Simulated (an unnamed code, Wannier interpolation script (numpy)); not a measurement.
# ZrTi: cost and accuracy of the Hall conductivities

Cheaper and tighter settings are run for ZrTi. Which results move, and what do they cost?

Main program and level: unnamed code; PBE, plane waves, spinors with spin–orbit coupling; Wannier interpolation.

## Step 1: The starting structure

It takes space group P-6m2 (No. 187, hexagonal). Conventional cell: a = 3.109 Å, b = 3.109 Å, c = 4.920 Å, α = 90.00°, β = 90.00°, γ = 120.00°. Zr has 6 Ti at 3.05 Å and 6 Zr at 3.11 Å nearest. Ti has 6 Zr at 3.05 Å and 6 Ti at 3.11 Å nearest. Farther neighbours are not listed.

Coordinates:

```cif
data_structure
_symmetry_space_group_name_H-M 'P 1'
_symmetry_Int_Tables_number 1
_cell_length_a 3.1090
_cell_length_b 3.1090
_cell_length_c 4.9205
_cell_angle_alpha 90.000
_cell_angle_beta 90.000
_cell_angle_gamma 120.000
_cell_volume 41.19
loop_
_atom_site_label
_atom_site_type_symbol
_atom_site_fract_x
_atom_site_fract_y
_atom_site_fract_z
_atom_site_occupancy
Zr1 Zr 0.00000 0.00000 0.00000 1
Ti2 Ti 0.33333 0.66667 0.50000 1
```

The cell is taken from the Materials Project. The cell comes from a database of computed structures and need not be a phase that has been made.

## Step 2: SCF on spinors, the unnamed code

A spin Hall current needs spin–orbit coupling here, so the states are spinors from the start. The run fixes the density and the energy scale for the windows of the Wannier step. A path through the zone is solved too, as a test for the model.

input.yaml reads:

```yaml
crystal:
  lattice:
    - [3.1089941869, 0.0, 0.0]
    - [-1.5544970934, 2.6924679461, 0.0]
    - [0.0, 0.0, 4.920467]
  atoms:
    - { symbol: Zr, position: [0.0, 0.0, 0.0] }
    - { symbol: Ti, position: [0.33333333, 0.66666667, 0.5] }
kpoints:
  mp_grid: { grid: [6, 6, 4] }
  band_path:
    path:
      - [0.0, 0.0, 0.0]
      - [0.5, 0.0, 0.0]
      - [0.3333333333, 0.3333333333, 0.0]
      - [0.0, 0.0, 0.0]
      - [0.0, 0.0, 0.5]
      - [0.5, 0.0, 0.5]
    npoints: 15
scf:
  occupations: { method: fermi_dirac, width: 0.05 }
  n_extra_bands: 30
  max_iter: 120
hamiltonian:
  xc: pbe
magnetization:
  noncollinear: true
  spin_orbit: true
output:
  write_bands: true
  eigenvalues: true
checkpoint:
  write: ck
```

On the command line:

```
$ dft run input.yaml --threads 4 --pin off --max-ram 9216MiB --backend cpu --events-out ev --progress --plain --runs-dir out
```

Numbers of over 12 decimals in the logs are rounded to 6 here.

What it wrote:

```text
scf.n_extra_bands = 30 over 24 filled bands (N_el = 24.0): the run solves 54 bands
Engine: dft, x86_64-unknown-linux-gnu
Pseudopotentials: kind: paw_fr
Pseudopotential: Zr, paw_fr, valence charge 12, recommended cutoff 420 eV (normal), Zr.paw#standard-fr
Pseudopotential: Ti, paw_fr, valence charge 12, recommended cutoff 420 eV (normal), Ti.paw#standard-fr
Functional definition: PBE
[...]
k-point 0: bands = [... 20 lower, 14.2060, 14.2060, 14.2518, 14.2518, 14.3908, 14.3908, 14.5301, 14.5301, ... 26 higher]
  k-point 1: bands = [... 20 lower, 13.8078, 13.8078, 14.0721, 14.0767, 14.0996, 14.0996, 14.1298, 14.1298, ... 26 higher]
  k-point 2: bands = [... 20 lower, 13.5326, 13.5326, 13.5957, 13.5957, 14.1088, 14.1088, 14.1369, 14.1369, ... 26 higher]
  k-point 20: bands = [... 20 lower, 12.5312, 12.5404, 12.5494, 12.6097, 13.3120, 13.3266, 13.4591, 13.5297, ... 26 higher]
[key lines of the parts left out:]
SCF converged after 9 iterations
Magnetization: |M| = 0.0000 μB,  M = (+0.0000, +0.0000, +0.0000) μB
Free energy (F): -6684.278345 eV
Fermi energy:    13.499437 eV
```

Elapsed: 6.1 s, on 4 threads of Intel Xeon Platinum 8488C (Sapphire Rapids), shared host; peak memory 0.62 GiB.

This step gave:

```yaml
fermi_energy: 13.50 eV
```

The run, held to time reversal, converged; its Fermi energy lies at 13.50 eV on this program's zero.

## Step 3: The Wannier set

The dense sums are done on a tight-binding model made from this coarse mesh. The frozen window covers the Fermi energy, where the model has to be best; the outer window reaches high to give the trial orbitals states to project on.

Trial orbitals: Zr 5s, Zr 5p, Zr 4d, Ti 4s, Ti 4p and Ti 3d (36 spinor functions). The windows are counted from the Fermi energy of the run before: outer to 33.1 eV above it, frozen to 2.0 eV.

input.yaml, the sections that differ from step 2:

```yaml
kpoints:
  mp_grid: { grid: [6, 6, 4] }
checkpoint:
  read: ck
output:
  wannier:
    kmesh: [4, 4, 3]
    projections:
      - { species: Zr, l: s, shell: 5 }
      - { species: Zr, l: p, shell: 5 }
      - { species: Zr, l: d, shell: 4 }
      - { species: Ti, l: s, shell: 4 }
      - { species: Ti, l: p, shell: 4 }
      - { species: Ti, l: d, shell: 3 }
    seedname: w
    disentanglement: { window: [7.53, 46.61], frozen_window: [7.53, 15.5] }
# crystal, scf, hamiltonian, magnetization: as in step 2
```

What it wrote:

```text
Zr: the file doesn't list 5p, so it is added from the neutral free atom; the dataset's partial waves leave at most 3.6e-4 of an orbital's norm unspanned inside its sphere
Ti: the file doesn't list 4p, so it is added from the neutral free atom; the dataset's partial waves leave at most 2.0e-3 of an orbital's norm unspanned inside its sphere
[...]
Crystal: 2 atoms, lattice volume = 41.189 Å³
[...]
k-point 0: bands = [... 20 lower, 14.2061, 14.2061, 14.2518, 14.2518, 14.3909, 14.3909, 14.5301, 14.5301, ... 26 higher]
  k-point 1: bands = [... 20 lower, 13.8078, 13.8078, 14.0721, 14.0767, 14.0996, 14.0996, 14.1298, 14.1298, ... 26 higher]
  k-point 2: bands = [... 20 lower, 13.5326, 13.5326, 13.5957, 13.5957, 14.1088, 14.1088, 14.1369, 14.1369, ... 26 higher]
  k-point 20: bands = [... 20 lower, 12.5312, 12.5405, 12.5494, 12.6097, 13.3120, 13.3266, 13.4591, 13.5297, ... 26 higher]
[key lines of the parts left out:]
SCF converged after 3 iterations
Magnetization: |M| = 0.0000 μB,  M = (+0.0000, +0.0000, +0.0000) μB
Free energy (F): -6684.278345 eV
Fermi energy:    13.499444 eV
```

The job ended after 7.4 s (4 threads; peak memory 0.61 GiB).

The run wrote the overlaps, projections and energies for the next step.

## Step 4: Sums over the zone

The spin Berry curvature peaks sharply where spin–orbit coupling splits states near the Fermi energy, so the sum is repeated on finer meshes, and a temperature smooths the occupation step.

A script picks the subspace from the projections, lowers the spread by a short descent, and takes spin and orbital operators from the orthonormalised projections. Pairs of states closer than 0.02 eV are damped in the spin and orbital sums (the key broadening serves the optics alone). Meshes are rounded to multiples of the Wannier mesh, and the results are averaged over the point group, which imposes its zeros and equalities. The tops of the windows are set anew from the energies on the Wannier mesh. The key l_leaves_out drops the listed p shells from the orbital operator. 

berry.in reads:

```
seed = w
model = projections
fermi_energy = 13.49944
temperature = 300
threads = 4
electrons = 8
meshes = 20 20 15  48 48 36  72 72 54
reduce_mesh = true
outer_window = 7.53 46.20
frozen_window = 7.53 15.50
subspace_iterations = 15
spread_steps = 150
start = atomic
l_leaves_out = 2 5  # p shells of the metals
broadening = 0.05
plane = -0.5 -0.5 -0.0  1 0 0  0 1 0
plane_points = 61
node_window = 0.2
node_mesh = 14
bands_file = bands.tsv
path = 0 0 0  0.5 0 0  0.33333333 0.33333333 0  0 0 0  0 0 0.5  0.5 0 0.5
check_window = 1.5
```

On the command line:

```
$ python berry.py berry.in
```

What it wrote:

```text
Wannier interpolation of Berry-phase quantities

 bands 84, functions 36, k-points 48 (4 4 3), neighbours 8
 states in the outer window: 62 to 66; frozen: 14 to 20
 subspace: Omega_I = 35.5392 A^2 after 15 iterations; least singular value of the projections 5.74e-02; spread descent 150 steps; share on the trial orbitals 0.9882
 total spread 45.9588 A^2
   n      centre (A)                     spread (A^2)
   1    0.5357    0.3578    0.5348     1.5159
   2    0.5296    0.3697    0.5360     1.5191
   3    0.5340    0.3776   -0.5353     1.5158
   4    0.5327    0.3745   -0.5383     1.5201
   5   -0.5495    0.3484    0.5294     1.5169
   6   -0.5571    0.3455    0.5266     1.5188
[...]
sums are averaged over 24 operations of the point group (12 with time reversal)
 Fermi level of the model for 8 electrons at 300 K: 13.5136 eV (+14 meV from the typed one)

 bands on the path within 1.5 eV of the Fermi level: miss against the run's own, r.m.s. 46.7 meV, largest 290 meV (1590 levels)
 model ready after 17 s

 anomalous Hall conductivity at the Fermi level (S/cm)
   mesh            T = 0: yz          zx          xy    |  T: yz          zx          xy       seconds   points summed
   20   20   15          0.0         0.0         0.0  |         0.0         0.0         0.0       6.7      6000
   48   48   36          0.0         0.0         0.0  |         0.0         0.0         0.0       7.1      6384
   72   72   54          0.0         0.0         0.0  |         0.0         0.0         0.0      20.3     17760
 mesh 20 20 15: spin Hall z:xy x:yz y:zx    -150.4      -3.8      69.6; orbital    2668.7    5098.5    5103.9; Nernst   0.000   0.000   0.000
 mesh 48 48 36: spin Hall z:xy x:yz y:zx    -156.6    -122.0      57.4; orbital    2689.6    5127.6    5137.3; Nernst   0.000   0.000   0.000
 mesh 72 72 54: spin Hall z:xy x:yz y:zx    -156.7    -127.4      60.3; orbital    2690.3    5128.6    5135.8; Nernst   0.000   0.000   0.000
 largest part removed by the averaging on the shifted mesh 20 20 15 (noise of model and mesh): ahc 20, shc 32, ohc 30

 at the Fermi level, T = 300 K: states below 8.000, density of states 2.057 /eV a cell
[...]
plasma energies xx yy zz (eV):    3.637    3.637    3.096
[...]
spin Hall conductivity ((hbar/e) S/cm); rows current, columns field
   x         0.0        0.0        0.0
             0.0        0.0     -127.4
             0.0      -60.3        0.0
   y         0.0        0.0      127.4
             0.0        0.0        0.0
            60.3        0.0        0.0
   z         0.0     -156.7        0.0
           156.7        0.0        0.0
             0.0        0.0        0.0
 orbital (atom-centred) Hall conductivity ((hbar/e) S/cm); rows current, columns field
   x         0.0        0.0        0.0
             0.0        0.0     5128.6
             0.0    -5135.8        0.0
   y         0.0        0.0    -5128.6
             0.0        0.0        0.0
          5135.8        0.0        0.0
   z         0.0     2690.3        0.0
         -2690.3        0.0        0.0
             0.0        0.0        0.0
[...]
curvature map on 61 x 61 points: largest |Omega| x y z (A^2)      244.5      306.2       25.0

 touching points of neighbouring bands within 0.2 eV: 38 found (6 s; the search isn't exhaustive)
    k (fractional)              lower band  E-EF (eV)  Chern number
  -0.0024   0.0023  -0.4984        5      -0.127 line or unresolved
   0.0108   0.1505   0.0033        7       0.053 line or unresolved
   0.0000   0.0000   0.3333        5       0.069 line or unresolved
  -0.1412   0.2945   0.4377        9       0.172 line or unresolved
  -0.4292   0.1771   0.4813        9      -0.112 line or unresolved
   0.4310  -0.1353   0.3166        9       0.158 line or unresolved
   0.0618  -0.0494   0.2345        5       0.029 line or unresolved
  -0.4917  -0.2634   0.4982       11       0.110 line or unresolved
   0.2179   0.3111  -0.4979       11       0.159 line or unresolved
   0.3678  -0.2009  -0.4957        9       0.032 line or unresolved
  -0.1205  -0.2900  -0.3250        9       0.193 line or unresolved
   0.4463  -0.2619   0.4341        9      -0.119 line or unresolved
  -0.3590   0.2650  -0.5000        9       0.174 line or unresolved
  -0.1390  -0.3059   0.3137        9       0.173 line or unresolved
  -0.4449   0.1611   0.3029        9       0.132 line or unresolved
   0.2631   0.2472  -0.4977       11       0.108 line or unresolved
  -0.2496  -0.4913   0.4968       11       0.110 line or unresolved
   0.1772  -0.3856  -0.2835        9       0.175 line or unresolved
  -0.2091  -0.2373  -0.4861        9      -0.196 line or unresolved
   0.2103  -0.4534   0.4527        9      -0.187 line or unresolved
  -0.1601   0.3423  -0.4748        9       0.092 line or unresolved
  -0.3910   0.2839   0.3282        9       0.191 line or unresolved
  -0.2957  -0.1448  -0.3648        9       0.078 line or unresolved
   0.4470  -0.2854   0.3101        9       0.115 line or unresolved
   0.2803  -0.4745   0.3974        9      -0.129 line or unresolved
  -0.2940  -0.1656   0.3261        9       0.068 line or unresolved
   0.2877  -0.4667  -0.4146        9      -0.111 line or unresolved
   0.2511   0.4901  -0.4956       11       0.108 line or unresolved
   0.4096  -0.2509   0.4848        9      -0.039 line or unresolved
  -0.3366  -0.3364   0.2450       11       0.141 line or unresolved
   0.4901   0.2519   0.4981       11       0.105 line or unresolved
  -0.3313  -0.3466  -0.2491       11       0.132 line or unresolved
  -0.3424  -0.3427   0.2837       10       0.078       +1
   0.1330  -0.1363   0.0000        6       0.164 line or unresolved
  -0.3277  -0.3337  -0.2772       10       0.080 line or unresolved
   0.2953   0.3499   0.2881       10       0.074       -1
  -0.3415   0.1803  -0.4990       10       0.116 line or unresolved
   0.3302   0.3284   0.2790       10       0.076 line or unresolved

 done after 61 s
```

It took 61 s on 4 threads; peak memory 0.29 GiB.

The model follows the run's bands within 1.5 eV of the Fermi energy to 47 meV r.m.s. and 290 meV at worst, inside the 50 and 400 meV that were set as limits.

On the meshes from coarse to fine the spin Hall component z:xy at 300 K reads -150, -157 and -157 (hbar/e) S/cm. The last step changes it by under 1 %, so at the Fermi energy the sum has settled for this model.

T = 300 K, mesh [72, 72, 54]. Spin Hall conductivity against shift of the Fermi energy, zero at the neutral filling; values in (hbar/e) S/cm:

```csv
shift of the Fermi energy (eV),z:xy,x:yz,y:zx
-1.50,157,166,-19.6
-1.40,106,132,-38.7
-1.30,35.9,99.6,-33.8
-1.20,75.2,65.1,-9.8
-1.10,28.1,10.5,25
-1.00,-54.7,6.7,116
-0.90,16.6,30.3,178
-0.80,-11.5,72.4,155
-0.65,-101,-18.7,-60.7
-0.55,-146,-66.9,-92.6
-0.45,-153,-32.3,38.2
-0.35,-110,-21.4,22.9
-0.25,-129,-81.4,-11.9
-0.15,-125,-123,52.6
-0.05,-121,-150,65.1
0.00,-157,-127,60.3
0.05,-207,-78.2,23.6
0.15,-67.8,-34.4,-149
0.25,-21.5,-228,-72
0.35,-52.8,-372,27.9
0.45,-109,-441,41.4
0.55,-329,-506,6.9
0.65,-534,-743,-260
0.80,-418,-710,-533
0.90,-324,-235,-160
1.00,-215,-120,-54.4
1.10,-112,-241,-112
1.20,-76.7,-280,-83.8
1.30,-65.3,-398,-67.7
1.40,9.2,-426,-42.5
1.50,50.6,-211,130
```

## Step 5: SCF on spinors, the unnamed code

The chain is run anew with the self-consistent mesh, the Wannier mesh and the top of the frozen window raised together, so their effects aren't told apart.

input.yaml, the sections that differ from step 3:

```yaml
kpoints:
  mp_grid: { grid: [8, 8, 4] }
  band_path:
    path:
      - [0.0, 0.0, 0.0]
      - [0.5, 0.0, 0.0]
      - [0.3333333333, 0.3333333333, 0.0]
      - [0.0, 0.0, 0.0]
      - [0.0, 0.0, 0.5]
      - [0.5, 0.0, 0.5]
    npoints: 15
output:
  write_bands: true
  eigenvalues: true
checkpoint:
  write: ck
# crystal, scf, hamiltonian, magnetization: as in step 3
```

On the command line:

```
$ dft run input.yaml --threads 4 --pin off --max-ram 9216MiB --backend cpu --events-out ev --progress --plain --runs-dir out
```

What it wrote:

```text
[...]
Crystal: 2 atoms, lattice volume = 41.189 Å³
Basis set: ecut = 420 eV, 809 PW (Γ)
Bands: 54, of which v1, the nominal top of the filled ones, is band 24 counted from 1 (23 counted from 0)
Symmetry: 12 space group operations + 12 with time reversal
[...]
k-points: 30 of 256 (time reversal used)
Projection manifold: j_resolved (fully-relativistic pseudo-atomic orbitals)
[...]
k-point 0: bands = [... 20 lower, 14.2068, 14.2068, 14.2522, 14.2522, 14.3963, 14.3963, 14.5303, 14.5303, ... 26 higher]
  k-point 1: bands = [... 20 lower, 13.8102, 13.8102, 14.0741, 14.0785, 14.1025, 14.1025, 14.1329, 14.1329, ... 26 higher]
  k-point 2: bands = [... 20 lower, 13.5353, 13.5353, 13.6013, 13.6013, 14.1078, 14.1078, 14.1359, 14.1359, ... 26 higher]
  k-point 29: bands = [... 20 lower, 12.5740, 12.5860, 12.9160, 12.9349, 13.2826, 13.2897, 13.4967, 13.5328, ... 26 higher]
[key lines of the parts left out:]
SCF converged after 10 iterations
Magnetization: |M| = 0.0000 μB,  M = (+0.0000, +0.0000, +0.0000) μB
Free energy (F): -6684.296081 eV
Fermi energy:    13.534864 eV
```

It took 7.4 s on 4 threads; peak memory 0.65 GiB; 24 s of CPU time.

This step gave:

```yaml
fermi_energy: 13.53 eV
```

The run, held to time reversal, converged; its Fermi energy lies at 13.53 eV on this program's zero.

Against the run before, the free energy moves by -8.9 meV an atom.

## Step 6: Overlaps and projections

The Wannier step is made anew for this run.

Trial orbitals: Zr 5s, Zr 5p, Zr 4d, Ti 4s, Ti 4p and Ti 3d (36 spinor functions). The windows are counted from the Fermi energy of the run before: outer to 33.1 eV above it, frozen to 3.0 eV.

input.yaml, the sections that differ from step 5:

```yaml
kpoints:
  mp_grid: { grid: [8, 8, 4] }
checkpoint:
  read: ck
output:
  wannier:
    kmesh: [5, 5, 3]
    projections:
      - { species: Zr, l: s, shell: 5 }
      - { species: Zr, l: p, shell: 5 }
      - { species: Zr, l: d, shell: 4 }
      - { species: Ti, l: s, shell: 4 }
      - { species: Ti, l: p, shell: 4 }
      - { species: Ti, l: d, shell: 3 }
    seedname: w
    disentanglement: { window: [7.53, 46.65], frozen_window: [7.53, 16.53] }
# crystal, scf, hamiltonian, magnetization: as in step 5
```

What it wrote:

```text
[...]
Crystal: 2 atoms, lattice volume = 41.189 Å³
Basis set: ecut = 420 eV, 809 PW (Γ)
Bands: 54, of which v1, the nominal top of the filled ones, is band 24 counted from 1 (23 counted from 0)
Symmetry: 12 space group operations + 12 with time reversal
[...]
k-points: 30 of 256 (time reversal used)
Projection manifold: j_resolved (fully-relativistic pseudo-atomic orbitals)
[...]
k-point 0: bands = [... 20 lower, 14.2068, 14.2068, 14.2522, 14.2522, 14.3963, 14.3963, 14.5303, 14.5303, ... 26 higher]
  k-point 1: bands = [... 20 lower, 13.8102, 13.8102, 14.0741, 14.0785, 14.1025, 14.1025, 14.1329, 14.1329, ... 26 higher]
  k-point 2: bands = [... 20 lower, 13.5353, 13.5353, 13.6013, 13.6013, 14.1078, 14.1078, 14.1359, 14.1359, ... 26 higher]
  k-point 29: bands = [... 20 lower, 12.5740, 12.5860, 12.9160, 12.9349, 13.2825, 13.2897, 13.4967, 13.5328, ... 26 higher]
[key lines of the parts left out:]
SCF converged after 3 iterations
Magnetization: |M| = 0.0000 μB,  M = (+0.0000, +0.0000, +0.0000) μB
Free energy (F): -6684.296081 eV
Fermi energy:    13.534863 eV
```

Elapsed: 8.7 s, on 4 threads; peak memory 0.7 GiB; 25 s of CPU time.

The run wrote the overlaps, projections and energies for the next step.

(Continued in part 2 of 2.)

[Logs and program files are shortened in this print: banners, set-up blocks, solver, clock and traceback lines can be left out without a mark of their own.]

[Logs are printed without paths, hosts, clocks, repeated set-up lines and the standing remarks that a program may print on its own settings, such as how far it seeks lower states.]

[Hosts, paths, dates, database ids (printed as entryN), source tags and the programs' standing remarks are cut or masked in the printed files.]

[Where a cell is said to come from a database of computed structures, the database is the Materials Project.]

[Lattice constants of own cells that a recipe calls measured were typed without a cited source.]
